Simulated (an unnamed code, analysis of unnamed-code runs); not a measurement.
# Spin states of V_Na in Na2MoO4 (Fd-3m)

Aim: which arrangement of moments on the neighbours of V_Na in Na2MoO4 (Fd-3m) lies lowest at charge 0? Model: a cell of 56 host atoms with 1 Na taken out, one relaxed structure.

Calculated with the unnamed code; plane-wave PAW DFT, PBEsol; single point of a defect supercell from a chosen pattern of moments, total moment held; PAW set soft_1.

## 1. Set-up

The cell holds 55 atoms: 15 Na, 8 Mo and 32 O. Its edges and angles: a = 9.086 Å, b = 9.086 Å, c = 9.086 Å, α = 90.0°, β = 90.0°, γ = 90.0°. It derives from Na2MoO4 (space group Fd-3m). Nearest the centre at fractional (0.375, 0.625, 0.875): O33 at 2.51 Å, O24 at 2.51 Å, O53 at 2.51 Å, O49 at 2.51 Å, O29 at 2.51 Å, O43 at 2.51 Å, Na2 at 3.08 Å, Na6 at 3.08 Å.

The cell's shortest repeat is 9.1 Å.

## 2. The first start

Dangling bonds can carry their moments parallel or opposed, and an SCF tends to stay where it starts, so several patterns are tried without symmetry.

Starting moments of +1, −1 or 0 μB sit on O33, O24, O53 and O49; their sum is held.

File signs.q0_M1.pbesol.0/input.yaml:

```yaml
crystal:
  lattice:
    - [9.08595436, 0.0, 0.0]
    - [0.0, 9.08595436, 0.0]
    - [0.0, 0.0, 9.08595436]
  atoms:
    - { symbol: Na, position: [0.12620396073, 0.12514033369, 0.1240549714] }
    - { symbol: Na, position: [0.13554954078, 0.6198206691, 0.63526369137] }
    - { symbol: Na, position: [0.62436785537, 0.12517891082, 0.62589009276] }
    - { symbol: Na, position: [0.61488451238, 0.63052539748, 0.11461553831] }
    - { symbol: Na, position: [0.12624604829, 0.37616190779, 0.37496947525] }
    - { symbol: Na, position: [0.1356079487, 0.86481209702, 0.88040575876] }
    - { symbol: Na, position: [0.61495929318, 0.38549882325, 0.86952796643] }
    - { symbol: Na, position: [0.62431158119, 0.87418455004, 0.37498760505] }
    - { symbol: Na, position: [0.36984289277, 0.3853950468, 0.11461970247] }
    - { symbol: Na, position: [0.38068591621, 0.86482847774, 0.63532975261] }
    - { symbol: Na, position: [0.87531467009, 0.37616587228, 0.62590430381] }
    - { symbol: Na, position: [0.87523903133, 0.87416773945, 0.12403098854] }
    - { symbol: Na, position: [0.37528876673, 0.1251380444, 0.37495771114] }
    - { symbol: Na, position: [0.87530853146, 0.12517588937, 0.87496403424] }
    - { symbol: Na, position: [0.87523359988, 0.62516836082, 0.37497047303] }
    - { symbol: Mo, position: [0.0003400837, 0.00017084612, 0.50004771356] }
    - { symbol: Mo, position: [-0.00856034088, 0.49766446751, 0.0024676608] }
    - { symbol: Mo, position: [0.50271279984, 0.00893227138, 0.00243539911] }
    - { symbol: Mo, position: [0.50275466896, 0.49767056511, 0.49110161626] }
    - { symbol: Mo, position: [0.24780696655, 0.24137642046, 0.74748950624] }
    - { symbol: Mo, position: [0.24774461025, 0.75262972037, 0.25881782767] }
    - { symbol: Mo, position: [0.75022089159, 0.2501901368, 0.24990316244] }
    - { symbol: Mo, position: [0.75907411177, 0.75265990967, 0.7475115173] }
    - { symbol: O, position: [0.36080514068, 0.34955584268, 0.86047499858], spin: 1.0 }
    - { symbol: O, position: [0.36187703054, 0.86595143896, 0.37000851464] }
    - { symbol: O, position: [0.86324303008, 0.3624376383, 0.36288283271] }
    - { symbol: O, position: [0.87034641319, 0.86597494028, 0.8615861385] }
    - { symbol: O, position: [0.38860812305, 0.12017730752, 0.11573643315] }
    - { symbol: O, position: [0.38970306873, 0.61070374519, 0.59918595929] }
    - { symbol: O, position: [0.88732359904, 0.11320926955, 0.61226513745] }
    - { symbol: O, position: [0.88020517129, 0.61177133422, 0.11573772632] }
    - { symbol: O, position: [0.11257816515, 0.11313918113, 0.38699016935] }
    - { symbol: O, position: [0.09958500794, 0.61069390685, 0.889452096], spin: 1.0 }
    - { symbol: O, position: [0.61604863813, 0.12014199121, 0.88832066035] }
    - { symbol: O, position: [0.61603413431, 0.61177352714, 0.37986071437] }
    - { symbol: O, position: [0.10849300248, 0.38625259095, 0.11391615886] }
    - { symbol: O, position: [0.11301080026, 0.88751153175, 0.61270448184] }
    - { symbol: O, position: [0.61419359453, 0.38629832375, 0.60820374438] }
    - { symbol: O, position: [0.61412207041, 0.89185743102, 0.11385834062] }
    - { symbol: O, position: [0.13452780033, 0.13015768825, 0.86162873443] }
    - { symbol: O, position: [0.13443969091, 0.63855990109, 0.37007347848] }
    - { symbol: O, position: [0.63799254855, 0.13720147948, 0.36295227344] }
    - { symbol: O, position: [0.65098938673, 0.63962261194, 0.86054922504] }
    - { symbol: O, position: [0.13639741337, 0.35843862395, 0.63605074988] }
    - { symbol: O, position: [0.13631817001, 0.8640280581, 0.14174113064] }
    - { symbol: O, position: [0.6375742783, 0.36282737136, 0.13721026693] }
    - { symbol: O, position: [0.64199057726, 0.86407034165, 0.63608959676] }
    - { symbol: O, position: [0.3886731452, 0.38432367274, 0.37987855832] }
    - { symbol: O, position: [0.38968680573, 0.90080381623, 0.88943389561], spin: -1.0 }
    - { symbol: O, position: [0.88023215403, 0.38435016063, 0.88833909386] }
    - { symbol: O, position: [0.8873265964, 0.88792572734, 0.38706990562] }
    - { symbol: O, position: [0.36194788812, 0.13014400166, 0.6342119717] }
    - { symbol: O, position: [0.36074627423, 0.63953418619, 0.15071515491], spin: 0.0 }
    - { symbol: O, position: [0.86324017759, 0.13715251306, 0.13769007016] }
    - { symbol: O, position: [0.87027745564, 0.63855414755, 0.63418178418] }
  host:
    repeats: [1, 1, 1]
    atoms:
      - { symbol: Na, position: [0.125, 0.125, 0.125] }
      - { symbol: Na, position: [0.125, 0.625, 0.625] }
      # ... 54 more atoms of the perfect host
  symmetry: { detect: false }
basis:
  ecutwfc: 420
  xc_grid: 2
hamiltonian:
  xc: pbesol
  pseudopotentials: { kind: paw, paw: { folder: soft_1 }, xc_functional: pbe }
kpoints:
  mp_grid: { grid: [1, 1, 1] }
magnetization:
  spin_polarized: true
  initial_magnetization: 1
  spin_locking: { lock_magnetization: hard }
scf:
  occupations: { method: fermi_dirac, width: 0.01 }
  max_iter: 100
  lower_state_search: "off"
output:
  forces: true
```

Command:

```bash
$ dft run input.yaml --threads 4 --pin off --max-ram 7536MiB --backend cpu --events-out ev --progress --plain --runs-dir out
```

Numbers of over 12 decimals in the logs are rounded to 6 here.

What it wrote:

```text
[... repeated set-up lines and file paths are left out, and long positions are rounded to six places ...]
Engine: dft, aarch64-unknown-linux-gnu
Pseudopotentials: kind: paw
Pseudopotential: Na, paw, valence charge 9, recommended cutoff 420 eV (normal), soft_1/Na.paw
Pseudopotential: Mo, paw, valence charge 14, recommended cutoff 420 eV (normal), soft_1/Mo.paw
Pseudopotential: O, paw, valence charge 6, recommended cutoff 420 eV (normal), soft_1/O.paw
Functional definition: PBEsol
  exchange = pbesol_x
  correlation = pbesol_c
Crystal: 55 atoms, lattice volume = 750.087 Å³
Basis set: ecut = 420 eV, 14771 PW (Γ), exchange–correlation on 128×128×128 points (8 copies of the dense FFT grid, shifted against one another)
Bands: 275, of which v1, the nominal top of the filled ones, is band 220 counted from 1 (219 counted from 0)
Symmetry: 1 space group operations
k-points: 1
Non-local potential: Na, projectors of the file, l = 0: 3, l = 1: 2, l = 2: 1
Non-local potential: Mo, projectors of the file, l = 0: 3, l = 1: 2, l = 2: 2, l = 3: 1
Non-local potential: O, projectors of the file, l = 0: 2, l = 1: 2, l = 2: 1
PAW form: soft (Blöchl's): semilocal exchange-correlation on the pseudo side does not see the compensation charge
PAW frozen core: Na, regenerated for the run's functional, and the local potential with it (the file was generated under x = pbe(κ = 0.804, μ = 0.219515), c = pbe(β = 0.066725))
PAW frozen core: Mo, regenerated for the run's functional, and the local potential with it (the file was generated under x = pbe(κ = 0.804, μ = 0.219515), c = pbe(β = 0.066725))
PAW frozen core: O, regenerated for the run's functional, and the local potential with it (the file was generated under x = pbe(κ = 0.804, μ = 0.219515), c = pbe(β = 0.066725))
PAW one-centre angular grid: Na, 110 points (default); XC on 64 Gauss nodes
PAW one-centre angular grid: Mo, 590 points (default); XC on 64 Gauss nodes
PAW one-centre angular grid: O, 110 points (default); XC on 64 Gauss nodes
Initial density: superposition of atomic densities (chi_scale 0.1, normalization cell, long waves kept (reshape's long-wave potential 0.24 eV rms))
Starting moments: Σ|m| = 3 μB on 3 of 55 sites
Initial wavefunctions: pseudopotential atomic-orbital guess
Functional: x = pbesol(κ = 0.804, μ = 0.123457), c = pbesol(β = 0.046)
SCF iter   1: F=—  HF=-79339.684265 eV  |F-HF|=—  |Δ(HF+E_count)|=         —  Δρ=6.01e-2 (↑6.01e-2 ↓5.92e-2)  dr2=1.77e2  dr2_m=1.12e0  M=1.000 μB ∫|m|=1.547 μB  β_m=0.30  ethr=3.10e-3  ⟨swp⟩=6.0  Hψ=1855  notcnv=0  defer=42
preconditioner: auto → Resta (q_TF=auto, 2.495 Å⁻¹)  ε∞=3.9  [insulator: Δε(μ)=0.234 eV  Ē_g=12.654 eV  σ=0.010 eV  W_gap=1.00  n_scr=202 (ndim 8)  ℏωp=21.7 eV  f_vac=0.012  D(μ)=0.00/eV (n_scr^D=0)  ε∞_Penn≈3.9]
spin=Collinear: Resta preconditioning applied to the charge; magnetization (m = ρ↑ − ρ↓) channel mixes plain (no charge-response kernel on spin).
SCF iter   2: F=—  HF=-79306.275634 eV  |F-HF|=—  |Δ(HF+E_count)|=    3.34e1  Δρ=3.48e-2 (↑3.11e-2 ↓3.48e-2)  dr2=3.92e1  dr2_m=1.17e0  M=1.000 μB ∫|m|=1.655 μB  β_m=0.30  ethr=3.10e-3  ⟨swp⟩=3.0  Hψ=1016  notcnv=0  defer=92
SCF iter   3: F=—  HF=-79297.727692 eV  |F-HF|=—  |Δ(HF+E_count)|=    8.55e0  Δρ=1.99e-2 (↑1.99e-2 ↓1.93e-2)  dr2=9.95e0  dr2_m=3.68e-1  M=1.000 μB ∫|m|=1.523 μB  β_m=0.30  ethr=3.10e-3  ⟨swp⟩=3.0  Hψ=1472  notcnv=0  defer=94
SCF iter   4: F=—  HF=-79295.998086 eV  |F-HF|=—  |Δ(HF+E_count)|=    1.73e0  Δρ=1.64e-2 (↑1.14e-2 ↓1.64e-2)  dr2=4.40e0  dr2_m=5.31e-1  M=1.000 μB ∫|m|=1.490 μB  β_m=0.30  ethr=2.27e-3  ⟨swp⟩=3.0  Hψ=676  notcnv=0  defer=94
SCF iter   5: F=—  HF=-79295.068511 eV  |F-HF|=—  |Δ(HF+E_count)|=   9.30e-1  Δρ=1.00e-2 (↑8.72e-3 ↓1.00e-2)  dr2=1.92e0  dr2_m=2.33e-1  M=1.000 μB ∫|m|=1.415 μB  β_m=0.30  ethr=1.00e-3  ⟨swp⟩=2.5  Hψ=963  notcnv=0  defer=94
[...]
SCF iter  17: F=—  HF=-79294.906502 eV  |F-HF|=—  |Δ(HF+E_count)|=   1.28e-5  Δρ=5.18e-5 (↑3.11e-5 ↓5.18e-5)  dr2=4.58e-5  dr2_m=3.77e-6  M=1.000 μB ∫|m|=1.246 μB  β_m=0.40  ethr=3.37e-8  ⟨swp⟩=2.0  Hψ=646  notcnv=0  defer=94
SCF iter  18: F=—  HF=-79294.908299 eV  |F-HF|=—  |Δ(HF+E_count)|=   1.80e-3  Δρ=3.12e-5 (↑1.85e-5 ↓3.12e-5)  dr2=1.42e-5  dr2_m=1.65e-6  M=1.000 μB ∫|m|=1.246 μB  β_m=0.49  ethr=1.04e-8  ⟨swp⟩=2.0  Hψ=684  notcnv=0  defer=94
SCF iter  19: F=—  HF=-79294.908306 eV  |F-HF|=—  |Δ(HF+E_count)|=   6.79e-6  Δρ=3.56e-5 (↑1.17e-5 ↓3.56e-5)  dr2=1.77e-5  dr2_m=1.87e-6  M=1.000 μB ∫|m|=1.246 μB  β_m=0.49  ethr=3.24e-9  ⟨swp⟩=2.0  Hψ=645  notcnv=0  defer=94
SCF iter  20: F=—  HF=-79294.908310 eV  |F-HF|=—  |Δ(HF+E_count)|=   3.87e-6  Δρ=2.66e-5 (↑9.89e-6 ↓2.66e-5)  dr2=1.10e-5  dr2_m=8.55e-7  M=1.000 μB ∫|m|=1.246 μB  β_m=0.41  ethr=3.24e-9  ⟨swp⟩=2.0  Hψ=623  notcnv=0  defer=94
SCF iter  21: F=—  HF=-79294.908312 eV  |F-HF|=—  |Δ(HF+E_count)|=   2.13e-6  Δρ=7.39e-6 (↑4.08e-6 ↓7.39e-6)  dr2=1.07e-6  dr2_m=7.59e-8  M=1.000 μB ∫|m|=1.246 μB  β_m=0.43  ethr=2.51e-9  ⟨swp⟩=2.0  Hψ=615  notcnv=0  defer=94
SCF iter  22: F=—  HF=-79294.908312 eV  |F-HF|=—  |Δ(HF+E_count)|=   6.27e-7  Δρ=8.05e-6 (↑2.96e-6 ↓8.05e-6)  dr2=6.92e-7  dr2_m=1.35e-7  M=1.000 μB ∫|m|=1.246 μB  β_m=0.44  ethr=2.45e-10  ⟨swp⟩=2.0  Hψ=648  notcnv=0  defer=94
SCF iter  23: F=—  HF=-79294.908313 eV  |F-HF|=—  |Δ(HF+E_count)|=   2.05e-7  Δρ=3.10e-6 (↑2.14e-6 ↓3.10e-6)  dr2=1.45e-7  dr2_m=2.48e-8  M=1.000 μB ∫|m|=1.246 μB  β_m=0.58  ethr=1.58e-10  ⟨swp⟩=2.0  Hψ=605  notcnv=0  defer=94
SCF iter  24: F=—  HF=-79294.908313 eV  |F-HF|=—  |Δ(HF+E_count)|=   1.97e-7  Δρ=5.67e-6 (↑1.85e-6 ↓5.67e-6)  dr2=4.69e-7  dr2_m=3.60e-8  M=1.000 μB ∫|m|=1.246 μB  β_m=0.44  ethr=2.28e-11  ⟨swp⟩=3.5  Hψ=1255  notcnv=0  recentre
SCF iter  25: F=-79294.908313 eV  HF=-79294.908313 eV  |F-HF|=5.49e-8  |Δ(HF+E_count)|=   1.56e-8  Δρ=2.92e-6 (↑7.49e-7 ↓2.92e-6)  dr2=9.61e-8  dr2_m=1.38e-8  M=1.000 μB ∫|m|=1.246 μB  ethr=2.28e-11  ⟨swp⟩=1.5  Hψ=1247  notcnv=0
SCF 1 converged in 25 iterations: F = -79294.908313 eV  dr2 = 9.61e-8
[...]
SCF converged after 25 iterations
Stability checked in part: among states of this total moment the steps that led to this state did not find it unstable. No probe was made; neither looks for a lower state of another moment (fixed_total_moment; see scf.lower_state_search)
Magnetization: 1.0000 μB (220.0000 up, 219.0000 down)
Absolute magnetization: 1.2458 μB (∫|ρ↑−ρ↓|, with the PAW one-centre terms)
Spin contamination: 0.0010 ħ² per cell (⟨S²⟩ above its minimum at these occupations)
Per-site moments (μB) at R_I (Å): [(-3.945375310950183e-5, 0.981612), (-2.8695623887402514e-5, 0.962712), (-3.922570715241527e-5, 0.981594), [... 52 left out ...]
Free energy (F): -79294.908313 eV
Harris-Foulkes:  -79294.908313 eV  (|F-HF|=5.49e-8)
Internal energy: -79294.891382 eV  (E = F + TS)
E sigma→0 (E₀):  -79294.899848 eV
Entropy (-TS):   -0.016930 eV (-0.308 meV/atom)
Fermi energy:    3.886345 (↑ 6.076001, ↓ 3.886345) eV
--- Per-component energies (eV) ---
  E_band       = -5503.866956
  E_kinetic    = 10432.424637
  E_local      = -43853.322906  (includes V_loc(G=0)·N_el)
  E_nonlocal   = 7043.579107
  E_hartree    = 15162.667325
  E_xc         = -4197.627391
  E_vxc        = -5343.914710  (∫ρ·V_xc dr)
  E_paw        = -34486.938057  (= ΣΔE_a)
  E_vpaw       = -4107.989889  (= ΣTr[D̂ρ^β])
  E_aug_tail   = 0.025814  (compensation charges beyond the density's cutoff)
  E_ewald      = -29399.323932
  E_core_change = 3.624020  (= ΣΔE_core)
  E_smearing   = -0.016930  (= −TS)
  E_closure    = 0.000000  (closes the sum)
  Σ components = -79294.908313   (vs F -79294.908313, Δ=0.00e0)
--- Forces (eV/Å), atoms counted from 1 ---
  atom   1  Na    -0.00044342    -0.00007165    -0.00013090
  atom   2  Na    -0.00014221     0.00058349     0.00028791
  [... 3 atoms left out ...]
  atom   6  Na    -0.00156593     0.00187383    -0.00122235
  atom   7  Na     0.00092700    -0.00172670     0.00127305
  [... 1 atom left out ...]
  atom   9  Na     0.00154079    -0.00003303     0.00110822
  [... 14 atoms left out ...]
  atom  24  O      0.00288487     0.00199857     0.00300145
  [... 4 atoms left out ...]
  atom  29  O     -0.00059239     0.00048934     0.00201659
  [... 3 atoms left out ...]
  atom  33  O      0.00049980    -0.00048580    -0.00061894
  [... 9 atoms left out ...]
  atom  43  O     -0.00223609    -0.00029115     0.00035569
  [... 5 atoms left out ...]
  atom  49  O     -0.00140981    -0.00264763    -0.00183750
  [... 3 atoms left out ...]
  atom  53  O     -0.00137697     0.00259986     0.00006595
  [... 2 atoms left out ...]
  max |Σ_I F_I| component: 1.63e-4 eV/Å
```

Wall time 22 s (4 threads of Arm Neoverse V1, shared host); peak memory 1.4 GiB.

## 3. All starts

The runs differ in the starting moments and the total held.

```
functional     start  total (μB)  E = F + TS over the lowest (eV)   O33   O24   O53   O49  ∫|m| (μB)
    PBEsol  1 1 0 -1           1                            0.000  0.04  0.04  0.04  0.04       1.25
    PBEsol  -1 0 1 1           1                            0.000  0.04  0.04  0.04  0.04       1.25
    PBEsol   0 1 0 0           1                            0.000  0.04  0.04  0.04  0.04       1.25
    PBEsol   1 1 0 1           3                            4.470  0.08  0.08  0.08  0.08       3.08
    PBEsol   0 0 0 1           1                            0.000  0.04  0.04  0.04  0.04       1.25
    PBEsol   1 1 1 0           3                            4.470  0.08  0.08  0.08  0.08       3.08
```

## 4. Results

```
lowest total moment (PBEsol) : 1 μB
next total moment (PBEsol)   : 3 μB, 4.470 eV higher
```

**Reading.** Under PBEsol the 6 starts end in 2 distinct energies; a total of 1 μB lies lowest, 4.470 eV under 3 μB. In the lowest state the spheres of these neighbours hold 0.16 of the 1 μB, so most of the spin lies outside them or farther off. All runs stand on the structure relaxed at a total moment of 1 μB, which favours that state; relaxing each could change the order of states within some tenths of an eV. The smearing term reaches 35 meV, since levels at the Fermi energy are partly filled, so differences of that size aren't settled. What this leaves open: sampling at the zone centre alone can move energies of charged and open-shell states by tenths of an eV or more in cells of this size; PBEsol makes the gap too small and tends to spread out bound carriers.

[Logs are printed without paths, hosts, clocks, repeated set-up lines and the standing remarks that a program may print on its own settings, such as how far it seeks lower states.]

[Hosts, paths, dates, database ids (printed as entryN), source tags and the programs' standing remarks are cut or masked in the printed files.]

[For some hosts the program warned that the k-mesh of the response run may be too coarse for force constants and the static dielectric constant; such warnings are not shown here.]
